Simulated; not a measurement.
# La_Ca in CaO (Fm-3m), charge +1

One charge state (+1) of a substitutional impurity in CaO (Fm-3m), run in a cell of 54 host atoms with 1 Ca taken out and 1 La put in.

Method: plane-wave PAW DFT, r2SCAN; relaxation and single points of a defect supercell at fixed charge in a uniform background.

### 1. Set-up

The cell holds 54 atoms: 26 Ca, 27 O and 1 La. Cell: a = 10.173 Å, b = 10.173 Å, c = 10.173 Å, α = 60.0°, β = 60.0°, γ = 60.0°. It derives from CaO (space group Fm-3m). Nearest the centre at fractional (0.667, 0.667, 0.333): La51 at 0.00 Å, O28 at 2.40 Å, O44 at 2.40 Å, O32 at 2.40 Å, O34 at 2.40 Å, O46 at 2.40 Å, O50 at 2.40 Å, Ca21 at 3.39 Å. The cell carries charge +1.

Known beforehand: the electronic dielectric constant, 3.85, and the static one, 16.67, computed on the host (DFPT, PBEsol, on the r2SCAN cell), and a cell off the functional's own equilibrium shifts the ionic part.

The cell's shortest repeat is 10.2 Å.

### 2. Relaxing the atoms, r2SCAN

Each atom starts 0.05 Å or so off its site in a random direction: a symmetric start keeps its symmetry, and would miss off-centre moves and Jahn–Teller distortions. Forces are taken at one point at (¼, ¼, ¼). The cell holds 1 electron fewer than the neutral one, with a uniform background that keeps it neutral on the whole.

File qp1.relax/input.yaml:

```yaml
crystal:
  lattice:
    - [0.0, 7.19307716, 7.19307716]
    - [7.19307716, 0.0, 7.19307716]
    - [7.19307716, 7.19307716, 0.0]
  atoms:
    - { symbol: Ca, position: [0.0, 0.0, 0.0] }
    - { symbol: O, position: [0.16666667, 0.16666667, 0.16666667] }
    - { symbol: Ca, position: [0.0, 0.0, 0.33333333] }
    - { symbol: O, position: [0.16666667, 0.16666667, 0.5] }
    - { symbol: Ca, position: [0.0, 0.0, 0.66666667] }
    - { symbol: O, position: [0.16666667, 0.16666667, 0.83333333] }
    - { symbol: Ca, position: [0.0, 0.33333333, 0.0] }
    - { symbol: O, position: [0.16666667, 0.5, 0.16666667] }
    - { symbol: Ca, position: [0.0, 0.33333333, 0.33333333] }
    - { symbol: O, position: [0.16666667, 0.5, 0.5] }
    - { symbol: Ca, position: [0.0, 0.33333333, 0.66666667] }
    - { symbol: O, position: [0.16666667, 0.5, 0.83333333] }
    - { symbol: Ca, position: [0.0, 0.66666667, 0.0] }
    - { symbol: O, position: [0.16666667, 0.83333333, 0.16666667] }
    - { symbol: Ca, position: [0.0, 0.66666667, 0.33333333] }
    - { symbol: O, position: [0.16666667, 0.83333333, 0.5] }
    - { symbol: Ca, position: [0.0, 0.66666667, 0.66666667] }
    - { symbol: O, position: [0.16666667, 0.83333333, 0.83333333] }
    - { symbol: Ca, position: [0.33333333, 0.0, 0.0] }
    - { symbol: O, position: [0.5, 0.16666667, 0.16666667] }
    - { symbol: Ca, position: [0.33333333, 0.0, 0.33333333] }
    - { symbol: O, position: [0.5, 0.16666667, 0.5] }
    - { symbol: Ca, position: [0.33333333, 0.0, 0.66666667] }
    - { symbol: O, position: [0.5, 0.16666667, 0.83333333] }
    - { symbol: Ca, position: [0.33333333, 0.33333333, 0.0] }
    - { symbol: O, position: [0.5, 0.5, 0.16666667] }
    - { symbol: Ca, position: [0.33333333, 0.33333333, 0.33333333] }
    - { symbol: O, position: [0.5, 0.5, 0.5] }
    - { symbol: Ca, position: [0.33333333, 0.33333333, 0.66666667] }
    - { symbol: O, position: [0.5, 0.5, 0.83333333] }
    - { symbol: Ca, position: [0.33333333, 0.66666667, 0.0] }
    - { symbol: O, position: [0.5, 0.83333333, 0.16666667] }
    - { symbol: Ca, position: [0.33333333, 0.66666667, 0.33333333] }
    - { symbol: O, position: [0.5, 0.83333333, 0.5] }
    - { symbol: Ca, position: [0.33333333, 0.66666667, 0.66666667] }
    - { symbol: O, position: [0.5, 0.83333333, 0.83333333] }
    - { symbol: Ca, position: [0.66666667, 0.0, 0.0] }
    - { symbol: O, position: [0.83333333, 0.16666667, 0.16666667] }
    - { symbol: Ca, position: [0.66666667, 0.0, 0.33333333] }
    - { symbol: O, position: [0.83333333, 0.16666667, 0.5] }
    - { symbol: Ca, position: [0.66666667, 0.0, 0.66666667] }
    - { symbol: O, position: [0.83333333, 0.16666667, 0.83333333] }
    - { symbol: Ca, position: [0.66666667, 0.33333333, 0.0] }
    - { symbol: O, position: [0.83333333, 0.5, 0.16666667] }
    - { symbol: Ca, position: [0.66666667, 0.33333333, 0.33333333] }
    - { symbol: O, position: [0.83333333, 0.5, 0.5] }
    - { symbol: Ca, position: [0.66666667, 0.33333333, 0.66666667] }
    - { symbol: O, position: [0.83333333, 0.5, 0.83333333] }
    - { symbol: Ca, position: [0.66666667, 0.66666667, 0.0] }
    - { symbol: O, position: [0.83333333, 0.83333333, 0.16666667] }
    - { symbol: La, position: [0.66666667, 0.66666667, 0.33333333] }
    - { symbol: O, position: [0.83333333, 0.83333333, 0.5] }
    - { symbol: Ca, position: [0.66666667, 0.66666667, 0.66666667] }
    - { symbol: O, position: [0.83333333, 0.83333333, 0.83333333] }
  host:
    repeats: [3, 3, 3]
    atoms:
      - { symbol: Ca, position: [0.0, 0.0, 0.0] }
      - { symbol: O, position: [0.5, 0.5, 0.5] }
total_charge: 1
basis:
  ecutwfc: 500
  xc_grid: 2
hamiltonian:
  xc: r2scan
  pseudopotentials: { kind: paw, paw: { folder: soft_1 } }
kpoints:
  mp_grid: { grid: [1, 1, 1], shift: [0.25, 0.25, 0.25] }
scf:
  occupations: { method: fixed }
  max_iter: 60
output:
  forces: true
  charged_corrections:
    epsilon: 3.85
    static_epsilon: 16.67
    defect_position: [0.666667, 0.666667, 0.333333]
relax:
  f_tol: 0.02
  max_steps: 80
  random_displacement: { amplitude: 0.05, seed: 9803 }
checkpoint:
  write: "../qp1.relax.run"
  compress: false
  write_wavefunctions: true
  write_every: 100000
```

Started as:

```sh
$ dft run input.yaml --threads 4 --pin off --max-ram 7536MiB --backend cpu --events-out ev --progress --plain --runs-dir out
```

Numbers of over 12 decimals in the logs are rounded to 6 here.

The program printed:

```text
[... repeated set-up lines and file paths are left out, and long positions are rounded to six places ...]
Engine: dft, aarch64-unknown-linux-gnu
Pseudopotentials: kind: paw
Pseudopotential: Ca, paw, valence charge 10, recommended cutoff 500 eV (meta_gga), soft_1/Ca.paw
Pseudopotential: O, paw, valence charge 6, recommended cutoff 500 eV (meta_gga), soft_1/O.paw
Pseudopotential: La, paw, valence charge 11, recommended cutoff 500 eV (meta_gga), soft_1/La.paw
Functional definition: r2SCAN
  parameter k0 = 0.174
  parameter k1 = 0.065
  parameter a1 = 4.9479
  exchange = r2scan_x(k0 = k0, k1 = k1, a1 = a1)
  correlation = r2scan_c
Crystal: 54 atoms, lattice volume = 744.345 Å³
Basis set: ecut = 500 eV, 18883 PW (Γ), exchange–correlation on 150×150×150 points (8 copies of the dense FFT grid, shifted against one another)
Bands: 270, of which v1, the nominal top of the filled ones, is band 216 counted from 1 (215 counted from 0)
Symmetry: 1 space group operations
k-points: 1
Non-local potential: Ca, projectors of the file, l = 0: 3, l = 1: 2, l = 2: 2
Non-local potential: O, projectors of the file, l = 0: 2, l = 1: 2, l = 2: 1
Non-local potential: La, projectors of the file, l = 0: 3, l = 1: 2, l = 2: 2, l = 3: 3
PAW form: soft (Blöchl's): semilocal exchange-correlation on the pseudo side does not see the compensation charge
PAW frozen core: Ca, regenerated for the run's functional (the file was generated under x = pbe(κ = 0.804, μ = 0.219515), c = pbe(β = 0.066725))
PAW frozen core: O, regenerated for the run's functional (the file was generated under x = pbe(κ = 0.804, μ = 0.219515), c = pbe(β = 0.066725))
PAW frozen core: La, regenerated for the run's functional (the file was generated under x = pbe(κ = 0.804, μ = 0.219515), c = pbe(β = 0.066725))
PAW one-centre angular grid: Ca, 302 points (default); XC on 160 Gauss nodes
PAW one-centre angular grid: O, 302 points (default); XC on 160 Gauss nodes
PAW one-centre angular grid: La, 974 points (default); XC on 160 Gauss nodes
Initial density: superposition of atomic densities (chi_scale 0.1, normalization cell, long waves kept (reshape's long-wave potential 0.03 eV rms))
Initial wavefunctions: pseudopotential atomic-orbital guess
Functional: x = r2scan, c = r2scan; τ floored in thin density (d = 2e-4 eV/Å³)
SCF iter   1: F=—  HF=-69096.475318 eV  |F-HF|=—  |Δ(HF+E_count)|=         —  Δρ=8.35e-2  dr2=4.50e1  dr2_τ=1.16e0  ethr=3.10e-3  ⟨swp⟩=7.0  Hψ=839  notcnv=0  defer=53
preconditioner: auto → Resta (q_TF=auto, 2.492 Å⁻¹)  ε∞=3.2  [insulator: Δε(μ)=3.168 eV  Ē_g=17.894 eV  n_scr=180 (ndim 8)  ℏωp=26.5 eV  f_vac=0.000  ε∞_Penn≈3.2]
SCF iter   2: F=—  HF=-69092.500910 eV  |F-HF|=—  |Δ(HF+E_count)|=    3.97e0  Δρ=3.51e-2  dr2=1.04e1  dr2_τ=1.36e0  ethr=3.10e-3  ⟨swp⟩=3.0  Hψ=521  notcnv=0  defer=51
SCF iter   3: F=—  HF=-69092.298846 eV  |F-HF|=—  |Δ(HF+E_count)|=   2.02e-1  Δρ=1.79e-2  dr2=2.34e0  dr2_τ=1.87e-1  ethr=2.41e-3  ⟨swp⟩=3.0  Hψ=346  notcnv=0  defer=50
SCF iter   4: F=—  HF=-69093.136388 eV  |F-HF|=—  |Δ(HF+E_count)|=   8.38e-1  Δρ=6.07e-3  dr2=2.98e-1  dr2_τ=1.25e-2  ethr=5.42e-4  ⟨swp⟩=4.0  Hψ=790  notcnv=0  defer=49
SCF iter   5: F=—  HF=-69093.192474 eV  |F-HF|=—  |Δ(HF+E_count)|=   5.61e-2  Δρ=1.53e-3  dr2=1.58e-2  dr2_τ=1.34e-3  ethr=6.89e-5  ⟨swp⟩=4.0  Hψ=443  notcnv=0  defer=52
SCF iter   6: F=—  HF=-69093.192216 eV  |F-HF|=—  |Δ(HF+E_count)|=   2.58e-4  Δρ=4.63e-4  dr2=1.25e-3  dr2_τ=1.64e-4  ethr=3.67e-6  ⟨swp⟩=2.0  Hψ=335  notcnv=0  defer=52
SCF iter   7: F=—  HF=-69093.194098 eV  |F-HF|=—  |Δ(HF+E_count)|=   1.88e-3  Δρ=8.32e-5  dr2=2.89e-5  dr2_τ=5.39e-6  ethr=2.89e-7  ⟨swp⟩=2.0  Hψ=459  notcnv=0  defer=52
SCF iter   8: F=-69093.194119 eV  HF=-69093.194122 eV  |F-HF|=3.10e-6  |Δ(HF+E_count)|=   2.38e-5  Δρ=2.79e-5  dr2=4.36e-6  dr2_τ=5.04e-7  ethr=2.31e-9  ⟨swp⟩=4.0  Hψ=896  notcnv=0
SCF 1 converged in 8 iterations: F = -69093.194119 eV  dr2 = 4.36e-6
  greatest PAW one-centre occupation: 0.995 electrons in one spin orbital (limit 2), on the Ca atom at site 52 (counted from 0), in its partial waves of l = 0
relax step   1: F+E_penalty+E_count = -69093.19411915 eV  Δ(F+E_penalty+E_count) = +0.000e0 eV  max|allowed force component| = 1.269e0 eV/Å  Δτ_max = 0.0000 Å  (8 SCF iters, dr2 threshold 1.00e-5 eV, accepted)
[... the SCF cycles and remarks between the steps are left out from here to the last step ...]
relax step   2: F+E_penalty+E_count = -69092.83039879 eV  Δ(F+E_penalty+E_count) = +3.637e-1 eV  max|allowed force component| = 1.565e0 eV/Å  Δτ_max = 0.1947 Å  (7 SCF iters, dr2 threshold 1.00e-4 eV, rejected (line search))
relax step   3: F+E_penalty+E_count = -69093.96159195 eV  Δ(F+E_penalty+E_count) = -7.675e-1 eV  max|allowed force component| = 3.178e-2 eV/Å  Δτ_max = 0.0923 Å  (9 SCF iters, accepted)
SCF iter   1: F=—  HF=-69093.958655 eV  |F-HF|=—  |Δ(HF+E_count)|=         —  Δρ=3.48e-4  dr2=7.56e-4  dr2_τ=1.26e-2  ethr=3.32e-6  ⟨swp⟩=5.0  Hψ=535  notcnv=0  defer=51
SCF iter   2: F=—  HF=-69093.961334 eV  |F-HF|=—  |Δ(HF+E_count)|=   2.68e-3  Δρ=1.72e-4  dr2=2.23e-4  dr2_τ=1.84e-5  ethr=1.75e-7  ⟨swp⟩=2.0  Hψ=507  notcnv=0  defer=51
SCF iter   3: F=—  HF=-69093.961295 eV  |F-HF|=—  |Δ(HF+E_count)|=   3.90e-5  Δρ=8.17e-5  dr2=3.46e-5  dr2_τ=6.81e-6  ethr=5.17e-8  ⟨swp⟩=2.0  Hψ=411  notcnv=0  defer=50
SCF iter   4: F=—  HF=-69093.962718 eV  |F-HF|=—  |Δ(HF+E_count)|=   1.42e-3  Δρ=2.74e-5  dr2=2.96e-6  dr2_τ=8.35e-7  ethr=8.02e-9  ⟨swp⟩=2.0  Hψ=333  notcnv=0  defer=48
SCF iter   5: F=—  HF=-69093.962720 eV  |F-HF|=—  |Δ(HF+E_count)|=   2.07e-6  Δρ=9.34e-6  dr2=4.65e-7  dr2_τ=8.99e-8  ethr=6.86e-10  ⟨swp⟩=2.0  Hψ=411  notcnv=0  defer=48
SCF iter   6: F=-69093.962720 eV  HF=-69093.962720 eV  |F-HF|=1.67e-8  |Δ(HF+E_count)|=   1.72e-7  Δρ=2.42e-6  dr2=2.13e-8  dr2_τ=4.04e-9  ethr=2.31e-11  ⟨swp⟩=4.0  Hψ=896  notcnv=0
SCF 4 converged in 6 iterations: F = -69093.962720 eV  dr2 = 2.13e-8
relax step   4: F+E_penalty+E_count = -69093.96272047 eV  Δ(F+E_penalty+E_count) = -1.129e-3 eV  max|allowed force component| = 3.487e-3 eV/Å  Δτ_max = 0.0062 Å  (6 SCF iters, accepted)
NSCF: frozen V_eff on 1 k-points
the band table was solved once a step of the walk had ended and its energy, with any forces and stress, was formed, with the checks that follow a solve (1233 applications of the Hamiltonian). They found nothing against the state; [...]
iter 1 solved again at ethr=4.90e-12 eV; its pass at ethr=3.10e-3 eV (dr2=2.12e-8 eV) is discarded
SCF iter   1: F=—  HF=-69093.962720 eV  |F-HF|=—  |Δ(HF+E_count)|=         —  Δρ=2.42e-6  dr2=2.13e-8  dr2_τ=4.04e-9  ethr=4.90e-12  ⟨swp⟩=1.0  Hψ=751  notcnv=0
SCF iter   2: F=-69093.962720 eV  HF=-69093.962720 eV  |F-HF|=7.23e-9  |Δ(HF+E_count)|=   1.30e-8  Δρ=1.36e-6  dr2=6.96e-9  dr2_τ=1.43e-9  ethr=4.90e-12  ⟨swp⟩=3.0  Hψ=570  notcnv=0
SCF 5 converged in 2 iterations: F = -69093.962720 eV  dr2 = 6.96e-9
NSCF: frozen V_eff on 1 k-points
the band table was solved once a step of the walk had ended and its energy, with any forces and stress, was formed, with the checks that follow a solve (890 applications of the Hamiltonian). They found nothing against the state; [...]
SCF converged after 2 iterations
Free energy (F): -69093.962720 eV
Harris-Foulkes:  -69093.962720 eV  (|F-HF|=7.23e-9)
Internal energy: -69093.962720 eV  (E = F + TS)
E sigma→0 (E₀):  -69093.962720 eV
Fermi energy:    7.597296 eV
--- Per-component energies (eV) ---
  E_band       = -2872.754656
  E_kinetic    = 11449.918586
  E_local      = -23504.677809  (includes V_loc(G=0)·N_el)
  E_nonlocal   = 3810.265625
  E_hartree    = 7831.558331
  E_xc         = -5407.217142
  E_vxc        = -7665.638718  (∫ρ·V_xc dr)
  E_paw        = -32533.981672  (= ΣΔE_a)
  E_vpaw       = -3094.960327  (= ΣTr[D̂ρ^β])
  E_aug_tail   = 0.007208  (compensation charges beyond the density's cutoff)
  E_vtau       = 469.213890  (kinetic-family band-sum trace: ∫τ·v_τ [+ j·A + Jᵃ·Aᵃ] dr)
  E_ewald      = -30733.304356
  E_core_change = -6.531491  (= ΣΔE_core)
  E_smearing   = -0.000000  (= −TS)
  E_closure    = 0.000000  (closes the sum)
  E_deformation_potential = 19.665469  (in the stress; not in F)
  Σ components = -69093.962720   (vs F -69093.962720, Δ=0.00e0)
--- Forces (eV/Å), atoms counted from 1 ---
  atom   1  Ca     0.00129381     0.00037808    -0.00056916
  atom   2  O     -0.00044465    -0.00076077    -0.00081178
  [... 25 atoms left out ...]
  atom  28  O      0.00260157     0.00154783    -0.00003538
  [... 3 atoms left out ...]
  atom  32  O      0.00123656    -0.00062260     0.00249065
  atom  33  Ca     0.00054584    -0.00030593    -0.00100470
  atom  34  O     -0.00014855    -0.00196957    -0.00306240
  atom  35  Ca    -0.00011393     0.00049258     0.00035038
  [... 8 atoms left out ...]
  atom  44  O      0.00023152     0.00137244     0.00316171
  atom  45  Ca    -0.00040018     0.00062135    -0.00081589
  atom  46  O     -0.00188373    -0.00012020    -0.00229126
  [... 3 atoms left out ...]
  atom  50  O     -0.00261672    -0.00228707    -0.00028718
  atom  51  La     0.00050014     0.00020588    -0.00037251
  [... 3 atoms left out ...]
  max |Σ_I F_I| component: 1.74e-2 eV/Å
--- Charged-cell corrections in eV (Makov–Payne, q = +1.000 e, ε = 16.670) ---
  F (periodic)     = -69093.962720  (uncorrected; the corrections below are reported, never added to it)
  E_corr1          = +0.137647  (monopole, q²α_M/2εL)
  F Makov-Payne    = -69093.825073  (F + E_corr1; no measured alignment; for a localised charge, not one spread in a band: unchecked)
  no potential alignment in this run, which stands beside a crystal: run the host's input off dft write-host-input, and read the two finished runs by dft place-levels (neither reads a slab, a wire or a sheet, whose cell leaves a vacuum)
--- Band table (eV) ---
  k-point 0: bands = ["-31.2821", "-31.2478", "-31.2365", "-31.2364", [... 262 left out ...] "15.6870", "15.7318", "15.8575", "15.8894"]
--- Relaxed structure (4 steps of the walk, 3 accepted, 0 SCFs on fresh bases) ---
  F+E_penalty+E_count = -69093.96272047 eV   max|allowed force component| = 3.487e-3 eV/Å
  atoms:
    - { symbol: Ca, position: [0.000674, 0.000810, -0.000804] }
    - { symbol: O, position: [0.166391, 0.166546, 0.166815] }
    [... 25 atoms left out ...]
    - { symbol: O, position: [0.498695, 0.498824, 0.501180] }
    [... 3 atoms left out ...]
    - { symbol: O, position: [0.498664, 0.834335, 0.165713] }
    - { symbol: Ca, position: [0.328183, 0.666575, 0.333412] }
    - { symbol: O, position: [0.498645, 0.834317, 0.501143] }
    - { symbol: Ca, position: [0.328171, 0.666577, 0.671631] }
    [... 8 atoms left out ...]
    - { symbol: O, position: [0.834180, 0.498806, 0.165704] }
    - { symbol: Ca, position: [0.666411, 0.328338, 0.333409] }
    - { symbol: O, position: [0.834157, 0.498791, 0.501152] }
    [... 3 atoms left out ...]
    - { symbol: O, position: [0.834147, 0.834317, 0.165651] }
    - { symbol: La, position: [0.666430, 0.666575, 0.333408] }
    [... 3 atoms left out ...]
```

It took 68 s on 4 threads of Arm Neoverse V2, shared host; peak memory 1.9 GiB; 4.3 min of CPU time.

Relaxation path:

| step | energy less that of the first step (eV) | largest force component (eV/Å) |
| --- | --- | --- |
| 1 | 0.0000 | 1.2688 |
| 2 | 0.3637 | 1.5647 |
| 3 | -0.7675 | 0.0318 |
| 4 | -0.7686 | 0.0035 |

Relaxation step 2 was tried and not accepted.

The atoms that moved most (Å, from the sites as typed, ahead of the random displacement, the mean shift of all atoms taken out):

```
atom      dx      dy     dz  length
Ca39   0.035   0.000  0.035   0.050
Ca15   0.000   0.035  0.035   0.050
Ca13  -0.035   0.000  0.035   0.050
Ca53   0.035   0.035  0.000   0.050
Ca37   0.000  -0.035  0.035   0.050
 Ca9  -0.035   0.035  0.000   0.050
Ca21   0.035  -0.035  0.000   0.050
Ca49  -0.035  -0.035  0.000   0.050
```

The largest force component ends at 0.0035 eV/Å, within the tolerance of 0.02 eV/Å. The energy fell by 0.77 eV, counted from the randomly displaced start.

Neighbours of La51 at the end:

```
atom  distance (Å)
 O50         2.413
 O32         2.413
 O46         2.413
 O44         2.413
 O34         2.413
 O28         2.413
Ca13         3.441
Ca15         3.441
Ca37         3.441
 Ca9         3.441
Ca47         3.441
Ca49         3.441
Ca39         3.441
Ca35         3.441
Ca53         3.441
Ca33         3.441
```

[end of part 1 of 2]

[Logs are printed without paths, hosts, clocks, repeated set-up lines and the standing remarks that a program may print on its own settings, such as how far it seeks lower states.]

[Hosts, paths, dates, database ids (printed as entryN), source tags and the programs' standing remarks are cut or masked in the printed files.]

[A defect's name tells the site on which it was built; relaxed atoms can leave that site.]

[For some hosts the program warned that the k-mesh of the response run may be too coarse for force constants and the static dielectric constant; such warnings are not shown here.]
